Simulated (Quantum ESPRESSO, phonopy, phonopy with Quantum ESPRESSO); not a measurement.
Records of electronic-structure calculations.

**Al (Fm-3m): a volume series of phonon spectra**

Symmetry: Fm-3m, No. 225, cubic system. Conventional cell: a = 4.012 Å, b = 4.012 Å, c = 4.012 Å, α = 90.00°, β = 90.00°, γ = 90.00°. Al has 12 Al at 2.84 Å nearest.

```
method                                 : DFT PBEsol, scalar-relativistic, plane waves, PseudoDojo norm-conserving pseudopotentials
program                                : Quantum ESPRESSO 7.5, phonopy with Quantum ESPRESSO 4.10.0 / 7.5 and phonopy 4.10.0
settings of one run                    : cutoff 40 Ry, 15×15×15 k-mesh, Marzari-Vanderbilt occupations, smearing width 0.02 Ry, 3×3×3 supercell, supercell k mesh 5×5×5, displacement 0.02 Å
notes                                  : The fit leaves out the electrons’ free energy, which adds to C_P and to the expansion of a metal at high temperature.
volume expansion coefficient at 300 K  : 67.33 1e-6/K
isothermal bulk modulus at 300 K       : 73.45 GPa
C_P at 300 K                           : 23.86 J/mol-atom/K
Grüneisen parameter at 300 K           : 2.152
mean mode Grüneisen parameter at 300 K : 2.06
```

Near room temperature Al expands by 67.3 × 10⁻⁶/K in volume by PBEsol, with C_P = 23.9 J/(mol K) per mole of atoms and B_T = 73.5 GPa. The q-mesh is coarse, and the expansion can converge slowly with it.

Measured cost of this study's runs, whether or not they are used above (Quantum ESPRESSO's pw.x, PBEsol, Al, cutoff 40 Ry), all on 8 MPI ranks of Arm Neoverse V2, shared host:

| run | atoms | k-mesh | supercell | runs | wall time |
| --- | --- | --- | --- | --- | --- |
| SCF | 1 | 8×8×8 | – | 1 | 0.8 s |
| cell relaxation | 1 | 16×16×16 | – | 1 | 3.5 s |
| SCF | 1 | 16×16×16 | – | 6 | 1.4 to 1.5 s each |
| SCF | 27 in the unit cell | 5×5×5 | 3×3×3 | 6 | 1.9 to 3.3 min each |

[Logs are printed without paths, hosts, clocks, repeated set-up lines and the standing remarks that a program may print on its own settings, such as how far it seeks lower states.]

[Hosts, paths, dates, database ids (printed as entryN), source tags and the programs' standing remarks are cut or masked in the printed files.]

[A step with changed settings may run another functional than the one named; its input shows which.]
